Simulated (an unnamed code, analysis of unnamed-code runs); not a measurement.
**The self-interstitial Zn_i (4-fold void) in Al2ZnS4 (Fd-3m) at charge +2**

One charge state (+2) of a self-interstitial in Al2ZnS4 (Fd-3m), run in a cell of 56 host atoms with 1 Zn put in.

Method: plane-wave PAW DFT, PBEsol; relaxation and single points of a defect supercell at fixed charge in a uniform background, in the unnamed code.

Report form: the programs' logs are mostly left out.

### Step 1. The structure

The cell holds 57 atoms: 16 Al, 9 Zn and 32 S. Cell: a = 9.974 Å, b = 9.974 Å, c = 9.974 Å, α = 90.0°, β = 90.0°, γ = 90.0°. It derives from Al2ZnS4 (space group Fd-3m). Nearest the centre at fractional (0.413, 0.125, 0.337): Zn57 at 0.00 Å, S25 at 2.22 Å, S47 at 2.22 Å, Zn17 at 2.23 Å, Zn23 at 2.23 Å, S33 at 2.64 Å, S30 at 2.64 Å, Al11 at 2.99 Å. The cell carries charge +2.

The host's dielectric constants go in as inputs: 6.54 for the electrons alone, 11.03 with the ions, from a response run on this crystal (DFPT, PBEsol) at that run's own cell.

The cell's shortest repeat is 10.0 Å.

### Step 2. Relaxing the atoms, PBEsol

Random displacements of about 0.05 Å break the site symmetry at the start, so that the relaxation can reach a distorted minimum if there is one. Forces are taken at the zone centre alone. The cell holds 2 electrons fewer than the neutral one, with a uniform background that keeps it neutral on the whole.

qp2.relax_smeared/input.yaml

```yaml
crystal:
  lattice:
    - [9.97351626, 0.0, 0.0]
    - [0.0, 9.97351626, 0.0]
    - [0.0, 0.0, 9.97351626]
  atoms:
    - { symbol: Al, position: [0.375, 0.375, 0.625] }
    - { symbol: Al, position: [0.375, 0.875, 0.125] }
    - { symbol: Al, position: [0.875, 0.375, 0.125] }
    - { symbol: Al, position: [0.875, 0.875, 0.625] }
    - { symbol: Al, position: [0.375, 0.125, 0.875] }
    - { symbol: Al, position: [0.375, 0.625, 0.375] }
    - { symbol: Al, position: [0.875, 0.125, 0.375] }
    - { symbol: Al, position: [0.875, 0.625, 0.875] }
    - { symbol: Al, position: [0.125, 0.125, 0.625] }
    - { symbol: Al, position: [0.125, 0.625, 0.125] }
    - { symbol: Al, position: [0.625, 0.125, 0.125] }
    - { symbol: Al, position: [0.625, 0.625, 0.625] }
    - { symbol: Al, position: [0.125, 0.375, 0.875] }
    - { symbol: Al, position: [0.125, 0.875, 0.375] }
    - { symbol: Al, position: [0.625, 0.375, 0.375] }
    - { symbol: Al, position: [0.625, 0.875, 0.875] }
    - { symbol: Zn, position: [0.25, 0.25, 0.25] }
    - { symbol: Zn, position: [0.25, 0.75, 0.75] }
    - { symbol: Zn, position: [0.75, 0.25, 0.75] }
    - { symbol: Zn, position: [0.75, 0.75, 0.25] }
    - { symbol: Zn, position: [0.0, 0.0, 0.0] }
    - { symbol: Zn, position: [0.0, 0.5, 0.5] }
    - { symbol: Zn, position: [0.5, 0.0, 0.5] }
    - { symbol: Zn, position: [0.5, 0.5, 0.0] }
    - { symbol: S, position: [0.38407402, 0.11592598, 0.11592598] }
    - { symbol: S, position: [0.38407402, 0.61592598, 0.61592598] }
    - { symbol: S, position: [0.88407402, 0.11592598, 0.61592598] }
    - { symbol: S, position: [0.88407402, 0.61592598, 0.11592598] }
    - { symbol: S, position: [0.36592598, 0.36592598, 0.86592598] }
    - { symbol: S, position: [0.36592598, 0.86592598, 0.36592598] }
    - { symbol: S, position: [0.86592598, 0.36592598, 0.36592598] }
    - { symbol: S, position: [0.86592598, 0.86592598, 0.86592598] }
    - { symbol: S, position: [0.38407402, 0.38407402, 0.38407402] }
    - { symbol: S, position: [0.38407402, 0.88407402, 0.88407402] }
    - { symbol: S, position: [0.88407402, 0.38407402, 0.88407402] }
    - { symbol: S, position: [0.88407402, 0.88407402, 0.38407402] }
    - { symbol: S, position: [0.36592598, 0.13407402, 0.63407402] }
    - { symbol: S, position: [0.36592598, 0.63407402, 0.13407402] }
    - { symbol: S, position: [0.86592598, 0.13407402, 0.13407402] }
    - { symbol: S, position: [0.86592598, 0.63407402, 0.63407402] }
    - { symbol: S, position: [0.13407402, 0.36592598, 0.63407402] }
    - { symbol: S, position: [0.13407402, 0.86592598, 0.13407402] }
    - { symbol: S, position: [0.63407402, 0.36592598, 0.13407402] }
    - { symbol: S, position: [0.63407402, 0.86592598, 0.63407402] }
    - { symbol: S, position: [0.13407402, 0.13407402, 0.86592598] }
    - { symbol: S, position: [0.13407402, 0.63407402, 0.36592598] }
    - { symbol: S, position: [0.63407402, 0.13407402, 0.36592598] }
    - { symbol: S, position: [0.63407402, 0.63407402, 0.86592598] }
    - { symbol: S, position: [0.11592598, 0.38407402, 0.11592598] }
    - { symbol: S, position: [0.11592598, 0.88407402, 0.61592598] }
    - { symbol: S, position: [0.61592598, 0.38407402, 0.61592598] }
    - { symbol: S, position: [0.61592598, 0.88407402, 0.11592598] }
    - { symbol: S, position: [0.11592598, 0.11592598, 0.38407402] }
    - { symbol: S, position: [0.11592598, 0.61592598, 0.88407402] }
    - { symbol: S, position: [0.61592598, 0.11592598, 0.88407402] }
    - { symbol: S, position: [0.61592598, 0.61592598, 0.38407402] }
    - { symbol: Zn, position: [0.413281, 0.125, 0.336719] }
  host:
    repeats: [1, 1, 1]
    atoms:
      - { symbol: Al, position: [0.375, 0.375, 0.625] }
      - { symbol: Al, position: [0.375, 0.875, 0.125] }
      # ... 54 more atoms of the perfect host
total_charge: 2
basis:
  ecutwfc: 420
  xc_grid: 2
hamiltonian:
  xc: pbesol
  pseudopotentials: { kind: paw, paw: { folder: soft_1 }, xc_functional: pbe }
kpoints:
  mp_grid: { grid: [1, 1, 1] }
scf:
  occupations: { method: fermi_dirac, width: 0.01 }
  max_iter: 80
output:
  forces: true
  charged_corrections:
    epsilon: 6.54
    static_epsilon: 11.03
    defect_position: [0.413281, 0.125, 0.336719]
relax:
  f_tol: 0.01
  max_steps: 80
  random_displacement: { amplitude: 0.05, seed: 3652 }
checkpoint:
  write: "../qp2.relax_smeared.run"
  compress: false
  write_wavefunctions: true
  write_every: 100000
```

Launch:

```sh
> dft run input.yaml --threads 4 --pin off --max-ram 7536MiB --backend cpu --events-out ev --progress --plain --runs-dir out
```

It took 36 s on 4 threads of Arm Neoverse V1, shared host; peak memory 1.1 GiB.

Step by step:

| step | energy less that of the first step (eV) | largest force component (eV/Å) |
| --- | --- | --- |
| 1 | 0.0000 | 2.5331 |
| 2 | -1.5442 | 1.3096 |
| 3 | -2.0139 | 0.3543 |
| 4 | -2.0691 | 0.0425 |
| 5 | -2.0707 | 0.0135 |
| 6 | -2.0709 | 0.0015 |

The atoms that moved most (Å, from the sites as typed, ahead of the random displacement, the mean shift of all atoms taken out):

| atom | dx | dy | dz | length |
| --- | --- | --- | --- | --- |
| Zn57 | -0.371 | 0.001 | 0.372 | 0.525 |
| Zn17 | -0.171 | 0.176 | -0.182 | 0.305 |
| Zn23 | 0.182 | -0.177 | 0.171 | 0.305 |
| S49 | -0.084 | 0.091 | -0.098 | 0.158 |
| S44 | 0.098 | -0.091 | 0.084 | 0.158 |
| S53 | 0.068 | 0.019 | -0.026 | 0.075 |
| S37 | 0.026 | -0.019 | -0.068 | 0.075 |
| Al13 | -0.016 | 0.022 | -0.067 | 0.072 |

The largest force component ends at 0.0015 eV/Å, within the tolerance of 0.01 eV/Å. The energy fell by 2.07 eV, counted from the randomly displaced start.

Neighbours of Zn57 at the end:

| atom | distance (Å) |
| --- | --- |
| Zn17 | 2.465 |
| Zn23 | 2.465 |
| S47 | 2.521 |
| S25 | 2.521 |
| S33 | 2.524 |
| S30 | 2.525 |
| S37 | 2.528 |
| S53 | 2.528 |

### Step 3. Levels and charges at this geometry

Defect states can disperse in a cell of this size, so the energy is taken again at a 2×2×2 shifted mesh, on the relaxed structure. This run also reports how far each state near the gap is spread.

The sampling is now a 2×2×2 shifted mesh.

qp2.point/input.yaml

```yaml
crystal:
  checkpoint: "../qp2.relax_smeared.run"
  host: checkpoint
total_charge: 2
basis:
  ecutwfc: 420
  xc_grid: 2
hamiltonian:
  xc: pbesol
  pseudopotentials: { kind: paw, paw: { folder: soft_1 }, xc_functional: pbe }
kpoints:
  mp_grid: { grid: [2, 2, 2], shift: [0.5, 0.5, 0.5] }
scf:
  occupations: { method: fermi_dirac, width: 0.01 }
  max_iter: 80
output:
  forces: true
  eigenvalues: true
  charged_corrections:
    epsilon: 6.54
    static_epsilon: 11.03
    defect_position: [0.413281, 0.125, 0.336719]
  eigenstates: { localisation: true }
  populations: true
  band_densities: [{ bands: [v1, v1] }, { bands: [c1, c1] }]
  write_density: true
  write_potential: true
  volumetric_format: npy
checkpoint:
  read: "../qp2.relax_smeared.run"
  write: "../qp2.point.run"
  compress: false
  write_wavefunctions: false
  write_every: 100000
```

Elapsed: 80 s, on 4 threads; peak memory 4 GiB; 5.2 min of CPU time.

Under PBEsol at a 2×2×2 shifted mesh the largest force component on this structure is 0.05 eV/Å.

States next to the filling edge at the first k-point, on the run's own zero (eigenstates.tsv). The participation number counts the atoms that a state is spread over, of 57; bands count from 0.

| spin | band | energy (eV) | occupation | participation | largest share on | share |
| --- | --- | --- | --- | --- | --- | --- |
| both | 167 | 5.914 | 2.00 | 34.1 | S28 | 0.06 |
| both | 168 | 6.183 | 2.00 | 34.1 | S28 | 0.05 |
| both | 169 | 6.197 | 2.00 | 35.0 | S44 | 0.05 |
| both | 170 | 6.213 | 2.00 | 30.1 | S32 | 0.08 |
| both | 171 | 6.319 | 2.00 | 41.2 | S26 | 0.04 |
| both | 172 | 6.342 | 2.00 | 41.3 | S32 | 0.04 |
| both | 173 | 8.451 | 0.00 | 15.4 | Zn57 | 0.21 |
| both | 174 | 9.126 | 0.00 | 42.5 | Al11 | 0.05 |
| both | 175 | 9.407 | 0.00 | 41.7 | Al2 | 0.04 |
| both | 176 | 9.611 | 0.00 | 35.6 | Zn57 | 0.09 |
| both | 177 | 9.911 | 0.00 | 33.1 | Zn17 | 0.08 |

Under PBEsol at the first k-point of a 2×2×2 shifted mesh, the highest filled state is spread over 41 of 57 atoms, and the lowest empty one, 2.11 eV above it, is spread over 15 of 57 atoms.

Valence electrons by atom (Löwdin), nearest atoms first, with the excess over far atoms of the same element, which can also hold differences between inequivalent host sites (the log counts sites from 0):

| atom | distance from the centre (Å) | electrons | excess |
| --- | --- | --- | --- |
| Zn57 | 0.53 | 10.702 | 0.015 |
| S47 | 2.17 | 6.505 | 0.093 |
| S25 | 2.17 | 6.505 | 0.093 |
| Zn17 | 2.52 | 10.703 | 0.017 |
| Zn23 | 2.52 | 10.703 | 0.017 |
| S33 | 2.57 | 6.504 | 0.092 |
| S30 | 2.59 | 6.504 | 0.092 |
| S37 | 2.93 | 6.504 | 0.092 |

Smooth density of the highest filled band in the ac plane at fractional y = 0.125, through the centre, with atoms of Al and S and Zn within 0.45 Å of it.

Ten steps, logarithmic in the rise over the least value, from '0' (0.00 × 1e-2 Å⁻³) to '9' (1.57 × 1e-2 Å⁻³), each cell a mean:
```
2356765323454345688741012222
3567998642234567789863100012
4677899753014689867863100002
4788688753113689987753100002
4689866544432467887542111101
2567753235554234554322223321
2245542246776411222112356664
5322334566888520000013567887
6520035677588631000024687798
6521135688766531000025799777
4334333577765310000014799875
1245542245543211233212578864
2467764212321113466542356653
5667886412320135678864223444
6885676423652346668876410135
6888665322552357876765432124
4677653211221146887644455532
1345432112443125676422467753
2012211134666533454323579975
3100001356788753223345679996
3100002467578764200357876886
3100002478867654210357897775
2100001368876433444235777654
1223331146664213566422455432
```
Columns run along a (10.0 Å), rows up along c (10.0 Å). Atoms in or near the plane, at fractional coordinates: Al at (0.38, 0.87), Al at (0.88, 0.37), Al at (0.12, 0.63), Al at (0.63, 0.12), S at (0.38, 0.12), S at (0.88, 0.61), S at (0.37, 0.63), S at (0.87, 0.13), S at (0.14, 0.87), S at (0.63, 0.37), S at (0.12, 0.38), S at (0.61, 0.88), Zn at (0.38, 0.37).

Smooth density of the lowest empty band in the ac plane at fractional y = 0.125, through the centre, with atoms of Al and S and Zn within 0.45 Å of it.

Values in units of 1e-2 Å⁻³, 13 rows by 16 columns, each cell a mean:
```
0.2 0.1 0.3 0.2 0.5 1.9 2.7 1.2 0.1 0.2 0.2 0.3 0.2 0.2 0.3 0.3
0.5 0.6 0.4 0.4 0.3 0.7 0.7 0.5 0.2 0.6 0.4 0.6 0.3 0.2 0.2 0.3
0.3 0.3 0.2 0.1 0.7 2.3 2.4 0.9 0.2 0.3 0.1 0.2 0.3 0.3 0.3 0.2
0.1 0.1 0.1 0.1 0.4 2.3 2.3 0.4 0.0 0.0 0.0 0.1 0.1 0.4 0.6 0.3
0.1 0.1 0.1 0.2 0.3 0.6 0.8 0.6 0.2 0.1 0.0 0.0 0.1 0.2 0.4 0.2
0.1 0.1 0.3 0.3 0.3 0.4 0.8 0.6 0.2 0.1 0.1 0.0 0.1 0.5 0.4 0.2
0.3 0.1 0.5 0.1 0.8 2.6 2.9 1.3 0.1 0.5 0.3 0.1 0.3 0.3 0.2 0.5
2.5 1.0 0.7 0.3 3.5 4.8 5.3 4.6 0.6 1.2 0.8 1.4 2.3 1.2 0.8 2.5
1.8 0.6 1.5 0.4 3.3 4.8 5.2 4.6 0.8 0.6 0.5 2.2 2.8 1.3 0.7 2.2
0.2 0.2 0.6 0.1 0.7 2.5 3.0 1.5 0.2 0.4 0.2 0.2 0.5 0.4 0.3 0.4
0.0 0.1 0.1 0.2 0.4 0.9 0.5 0.4 0.3 0.4 0.2 0.1 0.1 0.3 0.6 0.3
0.0 0.0 0.1 0.1 0.4 0.9 0.7 0.3 0.3 0.2 0.1 0.1 0.1 0.3 0.3 0.1
0.1 0.0 0.0 0.0 0.2 1.5 2.9 0.9 0.1 0.1 0.1 0.1 0.2 0.5 0.5 0.2
```
Columns run along a (10.0 Å), rows up along c (10.0 Å). Atoms in or near the plane, at fractional coordinates: Al at (0.38, 0.87), Al at (0.88, 0.37), Al at (0.12, 0.63), Al at (0.63, 0.12), S at (0.38, 0.12), S at (0.88, 0.61), S at (0.37, 0.63), S at (0.87, 0.13), S at (0.14, 0.87), S at (0.63, 0.37), S at (0.12, 0.38), S at (0.61, 0.88), Zn at (0.38, 0.37).

Valence density in the ac plane at fractional y = 0.125, through the centre, with atoms of Al and S and Zn within 0.45 Å of it. It is the smooth field of the valence electrons, not physical close to the nuclei.

Ten steps, logarithmic in the rise over the least value, from '0' (0 e/Å³) to '9' (26 e/Å³), each cell a mean:
```
0112211001111012232110000000
1223332110000123333210000000
1232233210000123323310000000
1232232210000123333310000000
0123332111000112222210000000
0112211011111000111110000000
0011111112221100000000112111
1100001123332100000001233322
1100001233233200000001232233
1100001233233100000001232232
1111101122332100000000133332
0111110011111100000000122221
1123221001211111122110011110
1233332113652112333221100001
2332232126994212322321100001
1233332125884112322321100001
1123221112332112333211111110
0011110011111001222110112110
0000000012221100111111123221
0000000123333211000112233321
0000000123223211000012332332
0000000123333211000012333331
0000000012332111111111122221
0000000011221101111100011110
```
Columns run along a (10.0 Å), rows up along c (10.0 Å). Atoms in or near the plane, at fractional coordinates: Al at (0.38, 0.87), Al at (0.88, 0.37), Al at (0.12, 0.63), Al at (0.63, 0.12), S at (0.38, 0.12), S at (0.88, 0.61), S at (0.37, 0.63), S at (0.87, 0.13), S at (0.14, 0.87), S at (0.63, 0.37), S at (0.12, 0.38), S at (0.61, 0.88), Zn at (0.38, 0.37).

### Step 4. A twin run

The first relaxation is repeated from another random start, with a change in its input.

qp2.try0/input.yaml

```yaml
crystal:
  lattice:
    - [9.97351626, 0.0, 0.0]
    - [0.0, 9.97351626, 0.0]
    - [0.0, 0.0, 9.97351626]
  atoms:
    - { symbol: Al, position: [0.375, 0.375, 0.625] }
    - { symbol: Al, position: [0.375, 0.875, 0.125] }
[... 8 atom lines left out ...]
    - { symbol: Al, position: [0.625, 0.125, 0.125] }
[... 3 atom lines left out ...]
    - { symbol: Al, position: [0.625, 0.375, 0.375] }
[... 1 atom line left out ...]
    - { symbol: Zn, position: [0.25, 0.25, 0.25] }
[... 5 atom lines left out ...]
    - { symbol: Zn, position: [0.5, 0.0, 0.5] }
[... 1 atom line left out ...]
    - { symbol: S, position: [0.38407402, 0.11592598, 0.11592598] }
[... 4 atom lines left out ...]
    - { symbol: S, position: [0.36592598, 0.86592598, 0.36592598] }
[... 2 atom lines left out ...]
    - { symbol: S, position: [0.38407402, 0.38407402, 0.38407402] }
[... 3 atom lines left out ...]
    - { symbol: S, position: [0.36592598, 0.13407402, 0.63407402] }
[... 9 atom lines left out ...]
    - { symbol: S, position: [0.63407402, 0.13407402, 0.36592598] }
[... 5 atom lines left out ...]
    - { symbol: S, position: [0.11592598, 0.11592598, 0.38407402] }
[... 3 atom lines left out ...]
    - { symbol: Zn, position: [0.413281, 0.125, 0.336719] }
  host:
    repeats: [1, 1, 1]
    atoms:
      - { symbol: Al, position: [0.375, 0.375, 0.625] }
      - { symbol: Al, position: [0.375, 0.875, 0.125] }
      # ... 54 more atoms of the perfect host
total_charge: 2
basis:
  ecutwfc: 420
  xc_grid: 2
hamiltonian:
  xc: pbesol
  pseudopotentials: { kind: paw, paw: { folder: soft_1 }, xc_functional: pbe }
kpoints:
  mp_grid: { grid: [1, 1, 1] }
scf:
  occupations: { method: cold, width: 0.1 }
  max_iter: 80
output:
  forces: true
  charged_corrections:
    epsilon: 6.54
    static_epsilon: 11.03
    defect_position: [0.413281, 0.125, 0.336719]
relax:
  f_tol: 0.01
  max_steps: 40
  random_displacement: { amplitude: 0.05, seed: 3751 }
```

The job ended after 32 s (4 threads; peak memory 1 GiB).

What was changed: wide smearing. The energy stays within 0.1 meV, so this change doesn't matter here.

From the caveats of place-levels on the PBEsol run of this state at a 2×2×2 shifted mesh, each cut to its opening words:

- charge +2: it parts from the run at its places by a charge that spreads by about 2.4 Å along one vector (1.7 Å or more is wide), by its potential at epsilon 6.54, taken [...]
- charge +2: its displacements don't fall off away from the defect: farther atoms stand 0.054 Å off the host's places

### Step 5. Outcome

```
charge                                                                 : +2
total moment                                                           : none, the run has no spin polarisation
energy gained in the first finished relaxation of this state as set up : 2.07 eV, from the start as set up
largest displacement from the places given at the start                : 0.53 Å
neighbours of Zn57                                                     : Zn 2.46, Zn 2.46, S 2.52, S 2.52, S 2.52, S 2.53, S 2.53, S 2.53 Å
highest filled state at the first k-point                              : spread over 41 of 57 atoms
lowest empty state at the first k-point                                : 2.11 eV above it, spread over 15 of 57 atoms
```

In words: At charge +2 the cell relaxes by 2.07 eV from its start (a figure that depends in part on that start) in its first finished relaxation; after the last one (PBEsol) atoms stand up to 0.53 Å from the places given at the start; at the first k-point the highest filled state is spread over 41 of 57 atoms and the lowest empty one lies 2.11 eV above it. place-levels (PBEsol) holds charge +2 at 0 μB, and puts (+2/+1) at 1.48 eV above the valence top, with a gap of 2.37 eV. The energy fell by 2.071 eV from the randomly displaced start; against the sites as typed, Zn57 ends farthest off, by 0.53 Å, once the mean shift is taken out. Against a neutral run at the same places, place-levels reads the difference in charge as wide (2.42 Å where it is widest against the cell, wide from 1.73 Å); the carrier so read can be that of either run. Limits: PBEsol makes the gap too small and tends to spread out bound carriers.

[Logs are printed without paths, hosts, clocks, repeated set-up lines and the standing remarks that a program may print on its own settings, such as how far it seeks lower states.]

[Hosts, paths, dates, database ids (printed as entryN), source tags and the programs' standing remarks are cut or masked in the printed files.]

[A defect's name tells the site on which it was built; relaxed atoms can leave that site.]

[For some hosts the program warned that the k-mesh of the response run may be too coarse for force constants and the static dielectric constant; such warnings are not shown here.]
